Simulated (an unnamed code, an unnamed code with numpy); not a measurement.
# LiHF2: doping and the phonons, part 3 of 3

Does heavy doping soften LiHF2? The cell was relaxed beforehand at this level; its volume lies 4.2 % under that of the starting entry.

unnamed code; DFT LDA, scalar-relativistic, plane waves, PAW.

So far. Step 9 (Ground state, charge 0 e/cell): At this level the gap is 8.26 eV on the k-mesh of the self-consistent run, which can miss the band edges. The relaxed cell has a = 2.885, c = 12.989 Å (conventional setting).

**15. Self-consistent run, charge 0.6 e/cell**

File input.yaml:

```yaml
crystal:
  lattice:
    - [1.4422693677, 0.8326944424, 4.3297465355]
    - [-1.4422693677, 0.8326944424, 4.3297465355]
    - [0.0, -1.6653893807, 4.3297464402]
  atoms:
    - { symbol: Li, position: [1.0, 0.0, 0.0] }
    - { symbol: H, position: [0.5, 0.5, 0.5] }
    - { symbol: F, position: [0.4125168649, 0.4125168649, 0.4125168649] }
    - { symbol: F, position: [0.5874831351, 0.5874831351, 0.5874831351] }
total_charge: 0.6
kpoints:
  mp_grid: { grid: [15, 15, 15] }
hamiltonian:
  xc: lda
scf:
  occupations: { method: fermi_dirac, width: 0.026 }
  n_extra_bands: 10
output:
  forces: true
  stress: true
  eigenvalues: true
  populations: true
```

Run with:

```sh
> dft run input.yaml --threads 4 --pin off --max-ram 8192MiB --backend cpu --events-out ev --progress --plain --runs-dir out
```

Numbers of over 12 decimals in the logs are rounded to 6 here.

The program printed:

```text
[...]
Crystal: 4 atoms, lattice volume = 31.199 Å³
Basis set: ecut = 420 eV, 615 PW (Γ), FFT grids on a1−a3, a2−a3, a3
Bands: 19, of which v1, the nominal top of the filled ones, is band 9 counted from 1 (8 counted from 0)
Symmetry: 12 space group operations
[...]
k-points: 344 of 3375
[...]
k-point 2: bands = [... 5 lower, -2.1607, -2.1402, -1.9688, -1.9011, 8.1746, 13.0485, 16.2352, 17.5740, ... 6 higher]
  k-point 343: bands = [... 5 lower, -2.3606, -2.2851, -1.7570, -1.7168, 8.7072, 12.0611, 15.0351, 19.1518, ... 6 higher]
--- Löwdin populations: 4 sites ---
  site symbol       q [e]
     0     Li      2.1992
     1      H      0.5265
     2      F      7.3041
     3      F      7.3041
  spilling = 0.003795 (of n_electrons = 17.400000)
[key lines of the parts left out:]
SCF converged after 8 iterations
Free energy (F): -1807.959340 eV
Fermi energy:    -1.902245 eV
P = ⅓ Tr σ = 12.6254 GPa (126.254 kbar)
```

Wall time 3.8 s (4 threads of Arm Neoverse V1, shared host); peak memory 0.44 GiB.

**16. Phonons, charge 0.6 e/cell**

Edit input.yaml of step 15 so:

```diff
@@ -19,5 +19,4 @@
 output:
-  forces: true
-  stress: true
   eigenvalues: true
-  populations: true
+phonons:
+  method: dfpt
```

The program printed:

```text
[...]
Crystal: 4 atoms, lattice volume = 31.199 Å³
Basis set: ecut = 420 eV, 615 PW (Γ), exchange–correlation on 64×64×64 points (8 copies of the dense FFT grid, shifted against one another)
Bands: 19, of which v1, the nominal top of the filled ones, is band 9 counted from 1 (8 counted from 0)
Symmetry: 12 space group operations
k-points: 904 of 3375 (irreducible under 2 space group operations, time reversal used)
[...]
k-point 1: bands = [... 5 lower, -2.0866, -2.0101, -1.9273, -1.8770, 7.8105, 12.6372, 16.3235, 17.8783, ... 6 higher]
  k-point 2: bands = [... 5 lower, -2.1608, -2.1403, -1.9688, -1.9011, 8.1746, 13.0485, 16.2352, 17.5740, ... 6 higher]
  k-point 903: bands = [... 5 lower, -2.3607, -2.2851, -1.7570, -1.7168, 8.7072, 12.0611, 15.0351, 19.1518, ... 6 higher]
[...]
ASR residual: 2.586e-5 → 0.000e0 eV/Å²; symmetrization residual: 5.035e-5 eV/Å²
  ASR residual per site (eV/Å²): 7.29e-6 2.59e-5 2.37e-5 2.37e-5
[...]
[key lines of the parts left out:]
SCF converged after 9 iterations
Free energy (F): -1807.959342 eV
Fermi energy:    -1.902249 eV
```

Elapsed: 84 s, on 4 threads; peak memory 1.4 GiB.

**17. The series**

This step: DFT LDA, scalar-relativistic, plane waves, PAW (unnamed code with numpy post-processing).

At the cell of the ground state; adiabatic phonons, no LO-TO term. Series, by row:

```
cell charge x on a uniform background (positive: holes) (e/cell)  carriers (cm^-3)  pressure change (GPa)  gap between the band sets (eV)  Fermi level - valence top (eV)  largest force component (eV/Å)  highest Γ mode (cm⁻¹)  lowest optical Γ mode (cm⁻¹)  lowest mode off Γ (cm⁻¹)
                                                            -0.6           1.92e22                  6.276                           7.932                           10.36                           1.591                   1842                         158.6                         -
                                                           -0.24           7.69e21                  2.133                           8.106                           9.489                          0.5774                   1830                           166                         -
                                                           -0.08           2.56e21                  0.775                             8.2                           8.958                          0.2006                   1844                         167.5                         -
                                                               0                 0                 -0.001                           8.256                               -                               0                   1845                         171.8                         -
                                                            0.08           2.56e21                  1.653                           8.404                         -0.0425                          0.0123                   1421                         158.5                         -
                                                            0.24           7.69e21                  5.017                           8.703                         -0.1132                          0.0299                   1162                         165.8                         -
                                                             0.6           1.92e22                  12.63                           9.386                         -0.1959                          0.0415                   1134                           174                         -
```

The frequency by cell charge x on a uniform background (positive: holes):

```
cell charge x on a uniform background (positive: holes) (e/cell)  highest Γ mode (cm⁻¹)  lowest optical Γ mode (cm⁻¹)
                                                          -0.600                   1842                           159
                                                          -0.240                   1830                           166
                                                          -0.080                   1844                           168
                                                           0.000                   1845                           172
                                                           0.080                   1421                           158
                                                           0.240                   1162                           166
                                                           0.600                   1134                           174
```

**18. Outcome**

| Quantity | Value |
| --- | --- |
| cell charge x on a uniform background (positive: holes) (e/cell), first and last | -0.6 and 0.6 |
| pressure change (GPa), first and last | 6.276 and 12.63 |
| gap between the band sets (eV), first and last | 7.932 and 9.386 |
| Fermi level - valence top (eV), first and last | 10.36 and -0.1959 |
| largest force component (eV/Å), first and last | 1.591 and 0.0415 |
| highest Γ mode (cm⁻¹), first and last | 1842 and 1134 |
| lowest optical Γ mode (cm⁻¹), first and last | 158.6 and 174 |

In words: With electrons at 1.9e22 cm⁻³ the highest zone-centre frequency falls by 0.2 %. With holes at 1.9e22 cm⁻³ the highest zone-centre frequency falls by 38.5 %. The highest zone-centre frequency goes from 1845 to 1134 cm⁻¹ at the last point. Frequencies are ranked by size, not followed by pattern, so where modes cross a single mode can soften far more than these figures show. In the members of the series only the zone centre was solved for the phonons. The ions stay at the places of the neutral crystal. The added charge is neutralised by a uniform background, so no dopant atoms are present, and the pressure of such a cell depends on that convention.

[Launcher and loader lines and one remark on files are left out of these logs.]

[Logs are printed without paths, hosts, clocks, repeated set-up lines and the standing remarks that a program may print on its own settings, such as how far it seeks lower states.]

[Hosts, paths, dates, database ids (printed as entryN), source tags and the programs' standing remarks are cut or masked in the printed files.]
